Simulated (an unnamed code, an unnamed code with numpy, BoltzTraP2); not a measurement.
## InP: gap and masses at several levels of theory

Wanted: gap, extrema and masses of InP under several levels of theory at one cell.

Calculated with the unnamed code; DFT LDA, scalar-relativistic, plane waves, PAW, in the first sound run; inputs show where later runs differ.

The database entry behind the starting cell differs from later determinations by our own check (0.1 to 0.3 % short, probably kX units), so it need not match the best structure at ambient conditions.

### Step 1. The structure

It takes space group F-43m (No. 216, cubic). Conventional cell: a = 5.861 Å, b = 5.861 Å, c = 5.861 Å, α = 90.00°, β = 90.00°, γ = 90.00°. In has 4 P at 2.54 Å nearest. Nearest to P lie 4 In at 2.54 Å. Farther neighbours are not listed.

### Step 2. Run at the given cell

The cell keeps its given size, so that the results do not carry the functional's error in volume. Symmetry or small forces leave the ions in place.

Input file input.yaml:

```yaml
crystal:
  lattice:
    - [0.0, 2.9305, 2.9305]
    - [2.9305, 0.0, 2.9305]
    - [2.9305, 2.9305, 0.0]
  atoms:
    - { symbol: In, position: [0.0, 0.0, 0.0] }
    - { symbol: P, position: [0.75, 0.75, 0.75] }
kpoints:
  mp_grid: { grid: [10, 10, 10] }
hamiltonian:
  xc: lda
scf:
  occupations: { method: gaussian, width: 0.02 }
output:
  forces: true
  stress: true
  eigenvalues: true
  populations: true
  write_density: true
  write_potential: true
  elf: true
  volumetric_format: npy
```

Launch:

```
$ dft run input.yaml --threads 2 --pin off --max-ram 5120MiB --backend cpu --events-out ev --progress --plain --runs-dir out
```

Numbers of over 12 decimals in the logs are rounded to 6 here.

Output:

```text
Engine: dft, x86_64-unknown-linux-gnu
Pseudopotentials: kind: paw
Pseudopotential: In, paw, valence charge 13, recommended cutoff 420 eV (normal), In.paw
Pseudopotential: P, paw, valence charge 5, recommended cutoff 420 eV (normal), P.paw
Functional definition: SPW92
  exchange = slater_x
  correlation = pw_c
Crystal: 2 atoms, lattice volume = 50.333 Å³
Basis set: ecut = 420 eV, 941 PW (Γ)
[...]
k-point 1: bands = [... 5 lower, -4.7006, 5.5095, 6.6135, 6.6135, 8.0718, 10.7593, 10.8897, 10.8897]
  k-point 2: bands = [... 5 lower, -4.3673, 3.9675, 6.3253, 6.3253, 8.3924, 11.2690, 11.2690, 11.3740]
  k-point 46: bands = [... 5 lower, -2.3188, 0.9987, 3.7933, 3.8170, 10.4038, 10.6556, 12.7376, 13.1745]
--- Löwdin populations: 2 sites ---
  site symbol       q [e]
     0     In     12.7527
     1      P      5.2041
  spilling = 0.002397 (of n_electrons = 18.000000)
[key lines of the parts left out:]
SCF converged after 6 iterations
Free energy (F): -6183.549331 eV
Fermi energy:    6.982906 eV
P = ⅓ Tr σ = -1.1982 GPa (-11.982 kbar)
```

The job ended after 1.7 s (2 threads of Intel Xeon 6975P-C (Granite Rapids), shared host; peak memory 0.38 GiB; 3.1 s of CPU time).

This step gave:

```yaml
free_energy: -6183.5493 eV
pressure: -1.198 GPa
energy_per_atom: -3091.7747 eV
volume_per_atom: 25.17 Å³
vbm_k: 0, 0, 0
cbm_k: 0, 0, 0
gap_on_the_ground_state_mesh: 0.4823 eV
direct_gap_on_the_ground_state_mesh: 0.4823 eV
```

At this level the gap is 0.48 eV on the k-mesh of the self-consistent run, which can miss the band edges.

### Step 3. Curvature at the band edges

Central differences along 13 directions give the curvature at each extremum. Two step lengths are used, which the caption names.

input.yaml, the sections that differ from step 2:

```yaml
scf:
  occupations: { method: gaussian, width: 0.01 }
  n_extra_bands: 8
output:
  eigenvalues: true
  eigenstates:
    kpoints:
      - [0.0, 0.0, 0.0]
      - [0.0, 0.003731228, 0.003731228]
      - [0.003731228, 0.0, 0.003731228]
      - [0.003731228, 0.003731228, 0.0]
      - [0.002638377, 0.002638377, 0.005276754]
      - [-0.002638377, 0.002638377, 0.0]
      - [0.002638377, 0.005276754, 0.002638377]
      - [-0.002638377, 0.0, 0.002638377]
      [... 151 more points cut here ...]
checkpoint:
  read: start.run
  write: ck
  compress: false
  write_wavefunctions: false
  write_every: 100000
# crystal, kpoints, hamiltonian: as in step 2
```

Output:

```text
[...]
Crystal: 2 atoms, lattice volume = 50.333 Å³
Basis set: ecut = 420 eV, 941 PW (Γ)
Bands: 17, of which v1, the nominal top of the filled ones, is band 9 counted from 1 (8 counted from 0)
Symmetry: 24 space group operations
[...]
k-points: 47 of 1000 (time reversal used)
[...]
--- Band table (eV; the first three rows and the last of 47) ---
  k-point 0: bands = [... 5 lower, -4.8165, 6.7414, 6.7414, 6.7414, 7.2236, 10.7000, 10.7000, 10.7000, ... 4 higher]
  k-point 1: bands = [... 5 lower, -4.7006, 5.5095, 6.6136, 6.6136, 8.0718, 10.7593, 10.8897, 10.8897, ... 4 higher]
  k-point 2: bands = [... 5 lower, -4.3672, 3.9675, 6.3253, 6.3253, 8.3924, 11.2691, 11.2691, 11.3740, ... 4 higher]
  k-point 46: bands = [... 5 lower, -2.3188, 0.9988, 3.7933, 3.8171, 10.4038, 10.6557, 12.7376, 13.1745, ... 4 higher]
[key lines of the parts left out:]
SCF converged after 3 iterations
Free energy (F): -6183.549331 eV
Fermi energy:    6.982608 eV
```

The job ended after 3.8 s (2 threads; peak memory 0.37 GiB; 7.2 s of CPU time).

This step gave:

```
gap                             : 0.4823 eV
least direct gap at the extrema : 0.4823 eV
```

Principal masses from central differences at 0.008 and 0.03 1/Å; none where several bands meet, where no mass tensor could be fitted or where the gap at the point is too small for a parabola. Band extrema:

```csv
band,point,k1,k2,k3,valleys in the zone,degeneracy,E - E_VBM (eV),direct gap there (eV),m1 (m_e),m2 (m_e),m3 (m_e),DOS mass of one valley (m_e),conductivity mass (m_e),non-parabolicity (1/eV)
conduction,Γ,0,0,0,1,1,0.4823,0.4823,0.0389,0.0389,0.0389,0.0389,0.0389,2
conduction,L,0,0,-0.5,4,1,1.308,2.298,0.132,0.132,2.15,0.335,0.192,-
valence,Γ,0,0,0,1,3,0,0.4823,-,-,-,-,-,-
```

The refined gap is 0.482 eV, within a few meV of the value on the ground-state mesh. The valence top is threefold here, which spin–orbit coupling would split.

### Step 4. Ground state, PBE with spin–orbit coupling

This step: DFT PBE, spin-orbit coupling, plane waves, PAW (unnamed code).

input.yaml, the sections that differ from step 3:

```yaml
hamiltonian:
  xc: pbe
  pseudopotentials: { kind: paw_fr }
scf:
  occupations: { method: gaussian, width: 0.01 }
output:
  forces: true
  stress: true
  eigenvalues: true
  populations: true
magnetization:
  noncollinear: true
  spin_orbit: true
# crystal, kpoints: as in step 3
# checkpoint: removed
```

Output:

```text
[...]
non-collinear run that drives no moment, with spin-orbit: no starting moment large enough to seed its density (crystal.atoms[].spin), no starting occupations that ask for one, no magnetisation constraint and no magnetic field, so the semilocal B_xc is pinned to zero
Crystal: 2 atoms, lattice volume = 50.333 Å³
[...]
k-point 2: bands = [... 14 lower, 6.5399, 6.5399, 6.6226, 6.6365, 8.8287, 8.8287, 11.4563, 11.4563, ... 4 higher]
  k-point 46: bands = [... 14 lower, 4.0089, 4.0965, 4.1482, 4.1937, 10.7585, 10.8058, 11.0241, 11.0431, ... 4 higher]
--- Löwdin populations: 2 sites ---
  site symbol       q [e]
     0     In     12.6974
     1      P      5.2584
  spilling = 0.002450 (of n_electrons = 18.000000)
[key lines of the parts left out:]
SCF converged after 7 iterations
Magnetization: |M| = 0.0000 μB,  M = (+0.0000, +0.0000, +0.0000) μB
Free energy (F): -6355.909052 eV
Fermi energy:    7.367932 eV
P = ⅓ Tr σ = 3.2676 GPa (32.676 kbar)
```

It took 7 s on 2 threads; peak memory 0.5 GiB.

This step gave:

* free energy: -6355.9091 eV
* pressure: 3.268 GPa
* energy per atom: -3177.9545 eV
* gap on the ground-state mesh: 0.6877 eV
* direct gap on the ground-state mesh: 0.6877 eV

Between step 2 and this run (PBE spin-orbit and smearing width 0.01 eV) the value for the gap on the ground-state mesh moves from 0.482 eV to 0.688 eV.

### Step 5. Curvature at the band edges, PBE with spin–orbit coupling

input.yaml, the sections that differ from step 4:

```yaml
scf:
  occupations: { method: gaussian, width: 0.01 }
  n_extra_bands: 16
output:
  eigenvalues: true
  eigenstates:
    kpoints:
      - [0.0, 0.0, 0.0]
      - [0.0, 0.003731228, 0.003731228]
      - [0.003731228, 0.0, 0.003731228]
      - [0.003731228, 0.003731228, 0.0]
      - [0.002638377, 0.002638377, 0.005276754]
      - [-0.002638377, 0.002638377, 0.0]
      - [0.002638377, 0.005276754, 0.002638377]
      - [-0.002638377, 0.0, 0.002638377]
      [... 151 more points cut here ...]
checkpoint:
  read: start.run
  write: ck
  compress: false
  write_wavefunctions: false
  write_every: 100000
# crystal, kpoints, hamiltonian, magnetization: as in step 4
```

Output:

```text
[...]
k-point 0: bands = [... 14 lower, 7.0240, 7.0240, 7.0240, 7.0240, 7.7118, 7.7118, 10.7730, 10.7730, ... 12 higher]
  k-point 1: bands = [... 14 lower, 6.8305, 6.8305, 6.8991, 6.9086, 8.4954, 8.4954, 10.9473, 10.9473, ... 12 higher]
  k-point 2: bands = [... 14 lower, 6.5399, 6.5399, 6.6226, 6.6365, 8.8287, 8.8287, 11.4563, 11.4563, ... 12 higher]
  k-point 46: bands = [... 14 lower, 4.0089, 4.0965, 4.1482, 4.1937, 10.7586, 10.8058, 11.0241, 11.0431, ... 12 higher]
[key lines of the parts left out:]
SCF converged after 3 iterations
Magnetization: |M| = 0.0000 μB,  M = (+0.0000, +0.0000, +0.0000) μB
Free energy (F): -6355.909050 eV
Fermi energy:    7.367957 eV
```

Wall time 20 s (2 threads); peak memory 0.55 GiB.

This step gave:

* gap: 0.6877 eV
* valence splittings: 0.099 eV below the top, at the valence-band maximum
* split-off energy at Γ: 0.099 eV
* least direct gap at the extrema: 0.6877 eV

Principal masses from central differences at 0.008 and 0.03 1/Å; none where several bands meet, where no mass tensor could be fitted or where the gap at the point is too small for a parabola. Band extrema:

```csv
band,point,k1,k2,k3,valleys in the zone,degeneracy,E - E_VBM (eV),direct gap there (eV),m1 (m_e),m2 (m_e),m3 (m_e),DOS mass of one valley (m_e),conductivity mass (m_e),non-parabolicity (1/eV)
conduction,Γ,0,0,0,1,2,0.6877,0.6877,0.0568,0.0568,0.0568,0.0568,0.0568,1.4
conduction,L,0,0,-0.5,4,2,1.474,2.423,0.142,0.142,2.18,0.352,0.206,-
valence,Γ,0,0,0,1,4,0,0.6877,-,-,-,-,-,-
```

The gap goes from 0.48 eV at the first level to 0.69 eV.

### Step 6. Self-consistent run, r2SCAN

The same cell under r2SCAN, with the cutoff that its files recommend.

This step: DFT r2SCAN, scalar-relativistic, plane waves, PAW (unnamed code).

input.yaml, the sections that differ from step 5:

```yaml
hamiltonian:
  xc: r2scan
scf:
  occupations: { method: gaussian, width: 0.01 }
output:
  forces: true
  stress: true
  eigenvalues: true
  populations: true
# crystal, kpoints: as in step 5
# magnetization: removed
# checkpoint: removed
```

Output:

```text
[...]
Crystal: 2 atoms, lattice volume = 50.333 Å³
Basis set: ecut = 500 eV, 1243 PW (Γ), exchange–correlation on 128×128×128 points (64 copies of the dense FFT grid, shifted against one another)
Bands: 13, of which v1, the nominal top of the filled ones, is band 9 counted from 1 (8 counted from 0)
Symmetry: 24 space group operations
[...]
k-point 1: bands = [... 5 lower, -5.0607, 5.7133, 6.6896, 6.6896, 8.7022, 11.3210, 11.4387, 11.4387]
  k-point 2: bands = [... 5 lower, -4.7136, 4.1134, 6.3984, 6.3984, 9.0376, 11.8259, 11.8259, 12.0008]
  k-point 46: bands = [... 5 lower, -2.6285, 1.0871, 3.8148, 3.8645, 10.8973, 11.2245, 13.4326, 13.8240]
--- Löwdin populations: 2 sites ---
  site symbol       q [e]
     0     In     12.6562
     1      P      5.2971
  spilling = 0.002595 (of n_electrons = 18.000000)
[key lines of the parts left out:]
SCF converged after 6 iterations
Free energy (F): -6371.733182 eV
Fermi energy:    7.399765 eV
P = ⅓ Tr σ = 1.6875 GPa (16.875 kbar)
```

Elapsed: 3.1 s, on 2 threads; peak memory 0.53 GiB; 5.9 s of CPU time.

This step gave:

```yaml
free_energy: -6371.7332 eV
pressure: 1.688 GPa
energy_per_atom: -3185.8666 eV
gap_on_the_ground_state_mesh: 1.165 eV
direct_gap_on_the_ground_state_mesh: 1.165 eV
```

At this level the gap is 1.16 eV on the k-mesh of the self-consistent run, which can miss the band edges.

### Step 7. Curvature at the band edges, r2SCAN

input.yaml, the sections that differ from step 6:

```yaml
scf:
  occupations: { method: gaussian, width: 0.01 }
  n_extra_bands: 8
output:
  eigenvalues: true
  eigenstates:
    kpoints:
      - [0.0, 0.0, 0.0]
      - [0.0, 0.003731228, 0.003731228]
      - [0.003731228, 0.0, 0.003731228]
      - [0.003731228, 0.003731228, 0.0]
      - [0.002638377, 0.002638377, 0.005276754]
      - [-0.002638377, 0.002638377, 0.0]
      - [0.002638377, 0.005276754, 0.002638377]
      - [-0.002638377, 0.0, 0.002638377]
      [... 204 more points cut here ...]
checkpoint:
  read: start.run
  write: ck
  compress: false
  write_wavefunctions: false
  write_every: 100000
# crystal, kpoints, hamiltonian: as in step 6
```

Output:

```text
[...]
Crystal: 2 atoms, lattice volume = 50.333 Å³
Basis set: ecut = 500 eV, 1243 PW (Γ), exchange–correlation on 128×128×128 points (64 copies of the dense FFT grid, shifted against one another)
Bands: 17, of which v1, the nominal top of the filled ones, is band 9 counted from 1 (8 counted from 0)
Symmetry: 24 space group operations
[...]
k-points: 47 of 1000 (time reversal used)
[...]
--- Band table (eV; the first three rows and the last of 47) ---
  k-point 0: bands = [... 5 lower, -5.1818, 6.8173, 6.8173, 6.8173, 7.9823, 11.2445, 11.2445, 11.2445, ... 4 higher]
  k-point 1: bands = [... 5 lower, -5.0607, 5.7134, 6.6896, 6.6896, 8.7022, 11.3210, 11.4387, 11.4387, ... 4 higher]
  k-point 2: bands = [... 5 lower, -4.7136, 4.1134, 6.3985, 6.3985, 9.0376, 11.8259, 11.8259, 12.0008, ... 4 higher]
  k-point 46: bands = [... 5 lower, -2.6285, 1.0871, 3.8148, 3.8645, 10.8973, 11.2246, 13.4326, 13.8240, ... 4 higher]
[key lines of the parts left out:]
SCF converged after 3 iterations
Free energy (F): -6371.733182 eV
Fermi energy:    7.399800 eV
```

The job ended after 9.6 s (2 threads; peak memory 0.5 GiB).

This step gave:

```yaml
gap: 1.165 eV
least_direct_gap_at_the_extrema: 1.165 eV
```

Principal masses from central differences at 0.008 and 0.03 1/Å; none where several bands meet, where no mass tensor could be fitted or where the gap at the point is too small for a parabola. Band extrema:

```csv
band,point,k1,k2,k3,valleys in the zone,degeneracy,E - E_VBM (eV),direct gap there (eV),m1 (m_e),m2 (m_e),m3 (m_e),DOS mass of one valley (m_e),conductivity mass (m_e),non-parabolicity (1/eV)
conduction,Γ,0,0,0,1,1,1.165,1.165,0.0815,0.0815,0.0815,0.0815,0.0815,0.97
conduction,L,0,0,-0.5,4,1,1.86,2.868,0.146,0.146,2.06,0.352,0.211,-
conduction,X,0,-0.5,-0.5,3,1,2.006,4.417,0.256,0.256,2.15,0.52,0.362,-
valence,Γ,0,0,0,1,3,0,1.165,-,-,-,-,-,-
```

The gap goes from 0.48 eV at the first level to 1.17 eV.

### Step 8. Ground state, RPBE

This step: DFT RPBE, scalar-relativistic, plane waves, PAW (unnamed code).

input.yaml, the sections that differ from step 7:

```yaml
hamiltonian:
  xc: rpbe
scf:
  occupations: { method: gaussian, width: 0.01 }
output:
  forces: true
  stress: true
  eigenvalues: true
  populations: true
# crystal, kpoints: as in step 7
# checkpoint: removed
```

Output:

```text
[...]
Crystal: 2 atoms, lattice volume = 50.333 Å³
Basis set: ecut = 420 eV, 941 PW (Γ), exchange–correlation on 60×60×60 points (8 copies of the dense FFT grid, shifted against one another)
Bands: 13, of which v1, the nominal top of the filled ones, is band 9 counted from 1 (8 counted from 0)
Symmetry: 24 space group operations
[...]
k-points: 47 of 1000 (time reversal used)
[...]
k-point 1: bands = [... 5 lower, -4.2749, 5.9770, 6.9732, 6.9732, 8.6984, 11.3234, 11.4255, 11.4255]
  k-point 2: bands = [... 5 lower, -3.9463, 4.4465, 6.6942, 6.6942, 9.0343, 11.7980, 11.7980, 11.9777]
  k-point 46: bands = [... 5 lower, -1.9572, 1.5298, 4.2328, 4.2714, 10.9850, 11.1897, 13.3306, 13.7914]
--- Löwdin populations: 2 sites ---
  site symbol       q [e]
     0     In     12.6719
     1      P      5.2826
  spilling = 0.002526 (of n_electrons = 18.000000)
[key lines of the parts left out:]
SCF converged after 6 iterations
Free energy (F): -6365.655746 eV
Fermi energy:    7.521722 eV
P = ⅓ Tr σ = 5.1705 GPa (51.705 kbar)
```

The job ended after 1.7 s (2 threads; peak memory 0.39 GiB).

This step gave:

* free energy: -6365.6557 eV
* pressure: 5.171 GPa
* energy per atom: -3182.8279 eV
* gap on the ground-state mesh: 0.8517 eV
* direct gap on the ground-state mesh: 0.8517 eV

Against step 6 (now RPBE and cutoff 420 eV), the gap on the ground-state mesh goes from 1.16 to 0.852 eV and the pressure goes from 1.69 GPa to 5.17 GPa.

### Step 9. Effective masses, RPBE

The geometry of step 3 again, with the functional changed.

input.yaml, the sections that differ from step 8:

```yaml
scf:
  occupations: { method: gaussian, width: 0.01 }
  n_extra_bands: 8
output:
  eigenvalues: true
  eigenstates:
    kpoints:
      - [0.0, 0.0, 0.0]
      - [0.0, 0.003731228, 0.003731228]
      - [0.003731228, 0.0, 0.003731228]
      - [0.003731228, 0.003731228, 0.0]
      - [0.002638377, 0.002638377, 0.005276754]
      - [-0.002638377, 0.002638377, 0.0]
      - [0.002638377, 0.005276754, 0.002638377]
      - [-0.002638377, 0.0, 0.002638377]
      [... 151 more points cut here ...]
checkpoint:
  read: start.run
  write: ck
  compress: false
  write_wavefunctions: false
  write_every: 100000
# crystal, kpoints, hamiltonian: as in step 8
```

Total energies of two functionals don't compare.

Output:

```text
[...]
Crystal: 2 atoms, lattice volume = 50.333 Å³
Basis set: ecut = 420 eV, 941 PW (Γ)
Bands: 17, of which v1, the nominal top of the filled ones, is band 9 counted from 1 (8 counted from 0)
Symmetry: 24 space group operations
[...]
k-points: 47 of 1000 (time reversal used)
[...]
--- Band table (eV; the first three rows and the last of 47) ---
  k-point 0: bands = [... 5 lower, -4.3893, 7.0958, 7.0958, 7.0958, 7.9475, 11.2400, 11.2400, 11.2400, ... 4 higher]
  k-point 1: bands = [... 5 lower, -4.2749, 5.9770, 6.9732, 6.9732, 8.6983, 11.3234, 11.4256, 11.4256, ... 4 higher]
  k-point 2: bands = [... 5 lower, -3.9462, 4.4465, 6.6942, 6.6942, 9.0343, 11.7981, 11.7981, 11.9777, ... 4 higher]
  k-point 46: bands = [... 5 lower, -1.9571, 1.5298, 4.2329, 4.2714, 10.9849, 11.1897, 13.3306, 13.7915, ... 4 higher]
[key lines of the parts left out:]
SCF converged after 3 iterations
Free energy (F): -6365.655746 eV
Fermi energy:    7.521714 eV
```

It took 3.5 s on 2 threads; peak memory 0.37 GiB; 6.8 s of CPU time.

This step gave:

```yaml
gap: 0.8516 eV
gap_on_the_ground_state_mesh: 0.8516 eV
direct_gap_on_the_ground_state_mesh: 0.8516 eV
least_direct_gap_at_the_extrema: 0.8516 eV
```

Principal masses from central differences at 0.008 and 0.03 1/Å; none where several bands meet, where no mass tensor could be fitted or where the gap at the point is too small for a parabola. Band extrema:

```csv
band,point,k1,k2,k3,valleys in the zone,degeneracy,E - E_VBM (eV),direct gap there (eV),m1 (m_e),m2 (m_e),m3 (m_e),DOS mass of one valley (m_e),conductivity mass (m_e),non-parabolicity (1/eV)
conduction,Γ,0,0,0,1,1,0.8516,0.8516,0.0668,0.0668,0.0668,0.0668,0.0668,1.1
conduction,L,0,0,-0.5,4,1,1.61,2.574,0.147,0.147,2.18,0.36,0.213,-
valence,Γ,0,0,0,1,3,0,0.8516,-,-,-,-,-,-
```

The gap goes from 0.48 eV at the first level to 0.85 eV.

### Step 10. The levels side by side

This step: a comparison of the levels above (unnamed code with numpy post-processing).

Conductivity masses. Electrons: from the curvature at the edge. Holes: thermal values at 300 K, over all valleys and branches. CPU times add up the ground-state, band and mass runs of each level on shared hosts; where the first level's ground state is a relaxation, they do not compare like with like.

```csv
level,gap (eV),VBM,CBM,electron conductivity mass (mₑ),hole conductivity mass (mₑ),CPU (s)
"LDA, PAW",0.482,Γ,Γ,0.0389,0.459,21
"PBE, spin-orbit coupling, PAW",0.688,Γ,Γ,0.0568,0.559,103
"r2SCAN, PAW",1.165,Γ,Γ,0.0815,0.48,47
"RPBE, PAW",0.852,Γ,Γ,0.0668,0.482,21
```

### Step 11. Results

| Item | Value |
| --- | --- |
| LDA, PAW | gap 0.48 eV, Γ to Γ, electron conductivity mass 0.0389 mₑ |
| PBE, spin-orbit coupling, PAW | gap 0.69 eV, Γ to Γ, electron conductivity mass 0.0568 mₑ |
| r2SCAN, PAW | gap 1.17 eV, Γ to Γ, electron conductivity mass 0.0815 mₑ |
| RPBE, PAW | gap 0.85 eV, Γ to Γ, electron conductivity mass 0.0668 mₑ |

In words: The electron mass follows the gap, from 0.039 to 0.082 mₑ, so it needs a level that gets the gap right. At the common cell the levels leave pressures from -1.2 to 5.2 GPa; each relaxed on its own would give another gap. The widest gap comes from a level without spin–orbit coupling, which acts on the edges that have heavy-atom p or d character. Every level here is semilocal, and such functionals tend to give gaps that are too small, so their spread is no measure of the error. All levels share one cell, so the differences come from the level of theory, with the cutoffs and files that go with it.

[Launcher and loader lines and one remark on files are left out of these logs.]

[Logs are printed without paths, hosts, clocks, repeated set-up lines and the standing remarks that a program may print on its own settings, such as how far it seeks lower states.]

[Hosts, paths, dates, database ids (printed as entryN), source tags and the programs' standing remarks are cut or masked in the printed files.]
